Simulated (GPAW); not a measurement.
**How AgI (Iodargyrite) absorbs and reflects light**

Aim: the dielectric function of AgI (Iodargyrite), and the optical constants that follow from it. The cell comes from an older database entry, whose edges can differ from later determinations, mostly by under a per cent.

Calculated with GPAW 26.7.0; DFT, PBE, plane-wave PAW (GPAW data sets), scalar-relativistic, RPA, optical limit.

The database entry behind the starting cell is an old determination (1935), so it need not match the best structure at ambient conditions.

### Step 1. The starting structure

The structure is hexagonal, space group P6_3mc (No. 186). The conventional cell has a = 4.590 Å, b = 4.590 Å, c = 7.520 Å, α = 90.00°, β = 90.00°, γ = 120.00°. Nearest to I lie 4 Ag at 2.78 to 2.82 Å. Ag has 4 I at 2.78 to 2.82 Å nearest. Farther neighbours and most contacts between anions are not listed.

Coordinates:

```cif
data_structure
_symmetry_space_group_name_H-M 'P 1'
_symmetry_Int_Tables_number 1
_cell_length_a 4.5900
_cell_length_b 4.5900
_cell_length_c 7.5200
_cell_angle_alpha 90.000
_cell_angle_beta 90.000
_cell_angle_gamma 120.000
_cell_volume 137.21
loop_
_atom_site_label
_atom_site_type_symbol
_atom_site_fract_x
_atom_site_fract_y
_atom_site_fract_z
_atom_site_occupancy
I1 I 0.33333 0.66667 0.50000 1
I2 I 0.66667 0.33333 0.00000 1
Ag3 Ag 0.33333 0.66667 0.13000 1
Ag4 Ag 0.66667 0.33333 0.63000 1
```

### Step 2. Ground state

The self-consistent density comes first; it also tells whether there is a gap, which decides the occupations and the need for a Drude term.

This step: DFT, PBE, plane-wave PAW (GPAW data sets), scalar-relativistic, ground state (GPAW 26.7.0).

gs.py

```python
from ase import Atoms
from ase.dft.bandgap import bandgap
from gpaw import GPAW, PW, FermiDirac

atoms = Atoms(['I', 'I', 'Ag', 'Ag'],
              cell=[[4.590000000000, 0.000000000000, 0.000000000000],
                    [-2.295000000000, 3.975056603400, 0.000000000000],
                    [0.000000000000, 0.000000000000, 7.520000000000]],
              scaled_positions=[[0.333333333300, 0.666666666700, 0.500000000000],
                                [0.666666666700, 0.333333333300, 0.000000000000],
                                [0.333333333300, 0.666666666700, 0.130000000000],
                                [0.666666666700, 0.333333333300, 0.630000000000]],
              pbc=[True, True, True])
atoms.calc = GPAW(mode=PW(500), xc='PBE', kpts={'size': (6, 6, 3), 'gamma': True},
                  occupations=FermiDirac(0.05), maxiter=150, txt='gs.txt')
print('energy (eV)', atoms.get_potential_energy())
print('Fermi level (eV)', atoms.calc.get_fermi_level())
print('valence electrons', atoms.calc.get_number_of_electrons())
print('gap (eV)', bandgap(atoms.calc, output=None)[0])
print('direct gap (eV)', bandgap(atoms.calc, direct=True, output=None)[0])
atoms.calc.write('gs.gpw')
```

On the command line:

```console
$ OMP_NUM_THREADS=1 python gs.py
```

Numbers of over 12 decimals in the logs are rounded to 6 here.

The log of the run:

```text
__  _  _
 | _ |_)|_||  |
 |__||  | ||/\| - 26.7.0

Versions:
  Python: 3.12.14
  ASE:    3.29.0
  Numpy:  2.5.5
  Scipy:  1.18.1
  Libxc:  7.0.0

Input parameters:
  mode=PW(ecut=500.0),
  kpts=MonkhorstPack(size=(6, 6, 3), gamma=True),
  maxiter=150,
  occupations=Occupations(name='fermi-dirac', width=0.05, fixmagmom=False),
  xc=XC(name='PBE')

Diagonalizing LCAO Hamiltonian
Converting LCAO to pw mode

            Ag
        I

        Ag

            I

Atoms  # Å, Bohr magnetons
|   | symbol |         x |        y |        z |    initial magnetic moments |
| 0 |      I | -0.000000 | 2.650038 | 3.760000 | ( 0.0000,  0.0000,  0.0000) |
| 1 |      I |  2.295000 | 1.325019 | 0.000000 | ( 0.0000,  0.0000,  0.0000) |
| 2 |     Ag | -0.000000 | 2.650038 | 0.977600 | ( 0.0000,  0.0000,  0.0000) |
| 3 |     Ag |  2.295000 | 1.325019 | 4.737600 | ( 0.0000,  0.0000,  0.0000) |

Unit cell  # Å
| periodic |         x |        y |        z |  lengths |     angles |
|      yes |  4.590000 | 0.000000 | 0.000000 | 4.590000 |  90.000000 |
|      yes | -2.295000 | 3.975057 | 0.000000 | 4.590000 |  90.000000 |
|      yes |  0.000000 | 0.000000 | 7.520000 | 7.520000 | 120.000000 |

Number of symmetries: 6
Symmetry operations  # r_c * U_cc + t_c -> r_c
|   | kind |            matrix            |
| 0 |  σ   |  1, 1, 0,  0,-1, 0,  0, 0, 1 |
| 1 |  E   |  1, 0, 0,  0, 1, 0,  0, 0, 1 |
| 2 |  C3  |  0, 1, 0, -1,-1, 0,  0, 0, 1 |
| 3 |  σ   |  0,-1, 0, -1, 0, 0,  0, 0, 1 |
| 4 |  σ   | -1, 0, 0,  1, 1, 0,  0, 0, 1 |
| 5 |  C3  | -1,-1, 0,  1, 0, 0,  0, 0, 1 |

BZ-sampling:
  Number of BZ points: 108
  Number of IBZ points: 17

  Monkhorst-Pack size: [6, 6, 3]
  Monkhorst-Pack shift: [0.083333, 0.083333, 0.0]

K-points  # in reciprocal-cell coordinates
|     |                                coordinates |     weight |
|   0 | (  0.00000000,   0.00000000,   0.00000000) | 0.00925926 |
|   1 | (  0.00000000,   0.00000000,   0.33333333) | 0.01851852 |
|   2 | (  0.16666667,   0.00000000,  -0.33333333) | 0.05555556 |
|   3 | (  0.16666667,   0.00000000,   0.00000000) | 0.05555556 |
|   4 | (  0.16666667,   0.00000000,   0.33333333) | 0.05555556 |
|   5 | (  0.33333333,  -0.16666667,   0.00000000) | 0.05555556 |
|   6 | (  0.33333333,  -0.16666667,   0.33333333) | 0.11111111 |
|   7 | (  0.33333333,   0.00000000,  -0.33333333) | 0.05555556 |
|   8 | (  0.33333333,   0.00000000,   0.00000000) | 0.05555556 |
|   9 | (  0.33333333,   0.00000000,   0.33333333) | 0.05555556 |
| ... |                                            |            |
|  16 | (  0.50000000,   0.50000000,   0.33333333) | 0.05555556 |

Plane wave coefficients: 3526
Cutoff: 500.0 eV

Spin-components: 1 (collinear spins)
Bands:           32
Projectors:      22
Spin-degeneracy: 2
Datatype:        complex128

Parallelization:
  kpt:    1
  domain: 1
  band:   1

Density:
  Valence electrons: 48.0
  Components: 1
  Grid points: [24 24 40]
  Charge: 0.0  # |e|

Potential:
  Grid points: [24 24 40]

species:
  I:
    name:    Iodine
    id:
    Z:       53.0
    valence: 7
    core:    46
    charge:  0.0  # [|e|]
    compensation charges:
      type: gauss
      rc: 0.37  # [Å]
      lmax: 2
    cutoffs:
      filter: 2.06  # [Å]
      core: 2.90  # [Å]
    projectors
    | kind |    occ | energy [eV] | rcut [Å] |
    |   5s |  2.000 |     -17.382 |    1.164 |
    |   5p |  5.000 |      -7.088 |    1.164 |
    |    s |        |       9.829 |    1.164 |
    |    p |        |      20.123 |    1.164 |
    |    d |        |       0.000 |    1.164 |

    Using partial waves for I as LCAO basis

  Ag:
    name:    Silver
    id:
    Z:       47.0
    valence: 17
    core:    30
    charge:  0.0  # [|e|]
    compensation charges:
      type: gauss
      rc: 0.40  # [Å]
      lmax: 2
    cutoffs:
      filter: 2.35  # [Å]
      core: 2.19  # [Å]
    projectors
    | kind |    occ | energy [eV] | rcut [Å] |
    |   5s |  1.000 |      -4.401 |    1.286 |
    |   4p |  6.000 |     -58.577 |    1.328 |
    |   5p |  0.000 |      -0.738 |    1.328 |
    |   4d | 10.000 |      -7.446 |    1.180 |
    |    s |        |      22.811 |    1.286 |
    |    d |        |      19.766 |    1.180 |

    Using partial waves for Ag as LCAO basis

Reference energy: -676277.244040  # eV

eigensolver:
  PPCG
  Converge bands: occupied
  niter=2

density mixing:
  MSR1-Mixer
  Pratt-step length: 0.05
  Maximum mixing coefficient: 0.75
  Old densities: 10
  SVD Regularization: 0.005
  Good broyden scale: 1.0
  Trust region scale: 1.0
  Backstep threshold: 4.0
  History deletion threshold: 6.0
  Fourier metric: weight=20.0, sigma=0.015

occupation numbers:
  Fermi-Dirac:
    width: 0.0500  # eV

poisson solver:
  ecut: 4000.0  # eV

xc functional:
  name: PBE with 2 nearest neighbor stencil

convergence criteria:
- Maximum [total energy] change in last 3 cyles: 0.0005 eV / valence electron
- Maximum integral of absolute [dens]ity change: 0.0001 electrons / valence electron
- Maximum integral of absolute [eigenst]ate change: 4e-08 eV^2 / valence electron
maximum number of iterations: 150

SCF iterations
|iter     |      energy | eigst |  dens |
|iter:   1||   -9.855393 | -0.57 |       |
|iter:   2||   -9.819389 | -2.71 | -1.62 |
|iter:   3||   -9.715181 | -1.96 | -1.65 |
|iter:   4||   -9.711995 | -3.23 | -2.00 |
|iter:   5||   -9.712078c| -3.99 | -2.35 |
|iter:   6||   -9.712116c| -5.71 | -3.33 |
|iter:   7||   -9.712123c| -6.78 | -3.74 |
|iter:   8||   -9.712123c| -7.53c| -4.83c|

Converged in 8 steps
SCF loop duration: 26.759 s (3.345 s/step)
Energy contributions relative to reference atoms: (reference = -676277.244040)

Energy contributions:
  Kinetic:          19.291504
  Coulomb:         -19.100423
  Zero:              0.155400
  External:          0.000000
  Xc:              -10.058603
  Entropy:          -0.000000
  Spinorbit:         0.000000
  ----------------------------
  Free energy:      -9.712123
  Extrapolated:     -9.712123

dipole moment: (0.000021, 0.000036, -39.886047)  # |e|*Ang

Fermi level: 3.729
Eigenvalues  # (at kpt = [0.000, 0.000, 0.000])
| band index |      eig [eV] | occ [0-2] |
|          0 |       -51.053 |     2.000 |
|        ... |               |           |
|         16 |         0.022 |     2.000 |
|         17 |         0.022 |     2.000 |
|         18 |         0.109 |     2.000 |
|         19 |         2.266 |     2.000 |
|         20 |         2.266 |     2.000 |
|         21 |         2.981 |     2.000 |
|         22 |         3.016 |     2.000 |
|         23 |         3.016 |     2.000 |
|         24 |         4.390 |     0.000 |
|         25 |         5.708 |     0.000 |
|         26 |         8.796 |     0.000 |
|         27 |         8.796 |     0.000 |
|         28 |         8.927 |     0.000 |
|         29 |         9.726 |     0.000 |
|         30 |         9.726 |     0.000 |
|         31 |        10.374 |     0.000 |

Gap: 1.374 eV
Transition (v -> c):
  (s=0, k=0, n=23, [0.00, 0.00, 0.00]) -> (s=0, k=0, n=24, [0.00, 0.00, 0.00])
No difference between direct/indirect transitions

--- standard output ---
energy (eV) -9.712123
Fermi level (eV) 3.729205
valence electrons 48.0
gap (eV) 1.373721
direct gap (eV) 1.373721
```

The job ended after 30 s (1 thread of Arm Neoverse V1, shared host; peak memory 0.2 GiB).

Read-outs, printed or worked out from the files:

| Property | Result |
| --- | --- |
| energy | -9.712 eV |
| Fermi energy | 3.729 eV |
| gap on the k-mesh | 1.374 eV |
| direct gap on the mesh | 1.374 eV |
| electrons | 48 |

There is a gap, 1.37 eV on this mesh (points off the mesh can give less), so no carriers' term is needed.

### Step 3. Bands for the response

At the fixed density, many empty bands are solved on the mesh of the response, since the spectrum sums over them.

This step: DFT, PBE, plane-wave PAW (GPAW data sets), scalar-relativistic, bands at fixed density (GPAW 26.7.0).

nscf.py

```python
from ase.dft.bandgap import bandgap
from gpaw import GPAW, FermiDirac

calc = GPAW('gs.gpw').fixed_density(kpts={'size': (9, 9, 4), 'gamma': True}, nbands=126, convergence={'bands': 120},
                                    occupations=FermiDirac(0.001), txt='nscf.txt')
print('gap (eV)', bandgap(calc, output=None)[0])
print('direct gap (eV)', bandgap(calc, direct=True, output=None)[0])
print('top band over the Fermi level (eV)', min(calc.get_eigenvalues(kpt=k)[119] for k in range(len(calc.get_ibz_k_points()))) - calc.get_fermi_level())
calc.write('full.gpw', mode='all')
```

On the command line:

```console
$ OMP_NUM_THREADS=1 python nscf.py
```

The log of the run:

```text
Diagonalizing LCAO Hamiltonian
Converting LCAO to pw mode
convergence criteria:
- Maximum integral of absolute [eigenst]ate change: 4e-08 eV^2 / valence electron
maximum number of iterations: 150

SCF iterations
|iter     |      energy | eigst |  dens |
|iter:   1||             | +3.83 |       |
|iter:   2||             | +2.63 |       |
|iter:   3||             | +1.68 |       |
|iter:   4||             | +0.73 |       |
|iter:   5||             | -0.04 |       |
|iter:   6||             | -0.66 |       |
|iter:   7||             | -1.24 |       |
|iter:   8||             | -1.72 |       |
|iter:   9||             | -2.25 |       |
|iter:  10||             | -2.70 |       |
|iter:  11||             | -3.20 |       |
|iter:  12||             | -3.65 |       |
|iter:  13||             | -4.16 |       |
|iter:  14||             | -4.63 |       |
|iter:  15||             | -5.14 |       |
|iter:  16||             | -5.60 |       |
|iter:  17||             | -6.02 |       |
|iter:  18||             | -6.36 |       |
|iter:  19||             | -6.64 |       |
|iter:  20||             | -6.88 |       |
|iter:  21||             | -7.10 |       |
|iter:  22||             | -7.30 |       |
|iter:  23||             | -7.45c|       |
SCF steps: 23
  __  _  _
 | _ |_)|_||  |
 |__||  | ||/\| - 26.7.0

Versions:
  Python: 3.12.14
  ASE:    3.29.0
  Numpy:  2.5.5
  Scipy:  1.18.1
  Libxc:  7.0.0

Input parameters:
  mode=PW(ecut=500.0),
  convergence={'bands': 120},
  gpts=array([24, 24, 40]),
  kpts=MonkhorstPack(size=(9, 9, 4), gamma=True),
  maxiter=150,
  nbands=126,
  occupations=Occupations(name='fermi-dirac', width=0.001, fixmagmom=False),
  parallel={},
  xc=XC(name='PBE')

--- standard output ---
gap (eV) 1.373721
direct gap (eV) 1.373721
top band over the Fermi level (eV) 38.904731
```

Wall time 13 min (1 thread); peak memory 0.52 GiB.

### Step 4. Dielectric function, RPA

Local fields let the induced charge screen the field inside the cell, which as a rule lowers ε, most along directions where the density is uneven.

This step: DFT, PBE, plane-wave PAW (GPAW data sets), scalar-relativistic, RPA, optical limit (GPAW 26.7.0).

df.py

```python
from gpaw.response.df import DielectricFunction

df = DielectricFunction('full.gpw', frequencies={'type': 'nonlinear', 'domega0': 0.03, 'omega2': 8},
                        ecut=50,
                        eta=0.15,
                        nbands=120,
                        txt='df.txt')
for direction in ['x', 'z']:
    df.get_dielectric_function(xc='RPA', direction=direction, filename=f'df_{direction}.csv')
```

On the command line:

```console
$ OMP_NUM_THREADS=1 python df.py
```

The log of the run:

```text
Using integrator: PointIntegrator
NonLinearFrequencyDescriptor(from 0.000 to 98.221 eV, 539 points)
Nonperiodic BCs:  [False False False]
Using integrator: PointIntegrator
NonLinearFrequencyDescriptor(from 0.000 to 98.221 eV, 539 points)
Nonperiodic BCs:  [False False False]

Calculating chi0 body with:
    Ground state adapter containing:
    Number of spins: 1
    Number of kpoints: 324
    Number of irreducible kpoints: 43
    Number of completely occupied states: 24
    Number of partially occupied states: 24

    Linear response parametrization:
    q_c: [0.0, 0.0, 0.0]
    Number of frequency points: 539
    Planewave cutoff: 50.0
    Number of bands: 120
    Number of planewaves: 111
    Broadening (eta): 0.15

Integrating chi0 body.

Symmetries of q_c:
    Direct symmetries (Uq -> q): 6
    Indirect symmetries (TUq -> q): 6
In total 12 allowed symmetries.

43 groups of equivalent kpoints. 86.728395% reduction.

Integral kind: spectral function

Calculating chi0 optical extensions with:
    Ground state adapter containing:
    Number of spins: 1
    Number of kpoints: 324
    Number of irreducible kpoints: 43
    Number of completely occupied states: 24
    Number of partially occupied states: 24

    Linear response parametrization:
    Number of frequency points: 539
    Planewave cutoff: 50.0
    Number of bands: 120
    Number of planewaves: 111
    Broadening (eta): 0.15
Integrating chi0 head and wings.

Symmetries of q_c:
    Direct symmetries (Uq -> q): 6
    Indirect symmetries (TUq -> q): 6
In total 12 allowed symmetries.

43 groups of equivalent kpoints. 86.728395% reduction.

Integral kind: spectral function wings
```

Run time: 1.8 min. Hardware: 1 thread; peak memory 0.57 GiB.

This step gave:

| Quantity | Value |
| --- | --- |
| electronic dielectric constant ε∞, mean over x, y and z (by symmetry where fewer were run) | 4.935 |
| main peak of Im epsilon, first axis | 6.094 eV |

[end of part 1 of 2]

[Machine, clock and banner lines and Python warnings are left out of the logs.]

[Logs are printed without paths, hosts, clocks, repeated set-up lines and the standing remarks that a program may print on its own settings, such as how far it seeks lower states.]

[Hosts, paths, dates, database ids (printed as entryN), source tags and the programs' standing remarks are cut or masked in the printed files.]
